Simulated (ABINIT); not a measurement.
BaF2 (Frankdicksonite), treated twice.

```
Ba F
1.0
     0.00000    3.10005    3.10005
     3.10005    0.00000    3.10005
     3.10005    3.10005    0.00000
Ba F
1 2
Cartesian
  0.0000 0.0000 0.0000
  1.5500 1.5500 1.5500
  4.6501 4.6501 4.6501
```

The cell and positions come from the Crystallography Open Database and are kept as given unless a step says otherwise. Spin-orbit coupling is left out unless a run names it.

The first (ABINIT, G0W0 on LDA, norm-conserving files, 4×4×4 mesh, 67 bands, screening to 106.1 eV, Godby-Needs plasmon pole) moved the gap on the mesh from 6.43 eV to 9.64 eV.

Question: What gap does the second give (ABINIT, evGW0 on LDA, norm-conserving files, 4×4×4 mesh, 67 bands, screening to 106.1 eV, Godby-Needs plasmon pole, carried to self-consistency)?

10.18 eV, that is +0.54 eV from the first. Updating the levels in G widens the gap a little.

The many-body steps are scalar-relativistic: spin-orbit coupling is not in them.

Wall times in the study that this comes from, which may hold more runs than are used here (ABINIT, LDA, BaF2, 3 atoms, cutoff 36 Ha), all on 4 MPI ranks of Arm Neoverse V2, shared host:

| run | k-mesh | bands | screening cutoff | frequencies | runs | wall time |
| --- | --- | --- | --- | --- | --- | --- |
| SCF | 6×6×6 | – | – | – | 1 | 9.7 s |
| states at fixed density | 4×4×4 | 73 | – | – | 1 | 13 s |
| screening | 4×4×4 | 67 | 3.9 Ha | plasmon pole | 1 | 14 s |
| G0W0 self-energy | 4×4×4 | 67 | 3.9 Ha | plasmon pole | 1 | 6.1 s |
| evGW0 self-energy, one cycle | 4×4×4 | 67 | 3.9 Ha | plasmon pole | 3 | 63 s each |

Each time is that of one step. Some steps read the files of earlier runs, which need not all be listed here.

[Paths, hosts, dates, memory and timing lines, banners, echoed tables and standing remarks are left out of the program output.]

[Logs are printed without paths, hosts, clocks, repeated set-up lines and the standing remarks that a program may print on its own settings, such as how far it seeks lower states.]

[Runs of the session that timed out or met a known fault of the program may be left out.]

[Hosts, paths, dates, database ids (printed as entryN), source tags and the programs' standing remarks are cut or masked in the printed files.]

[G0W0 gaps are taken among the corrected bands and points alone; a level outside them can change the order at an edge.]

[Where the unnamed code stands beside ABINIT at settings called matched, ABINIT's density can come from a denser mesh and the files from another edition; pairs whose starting gaps differed by over 0.03 eV were left out, so agreement reads better than it is.]
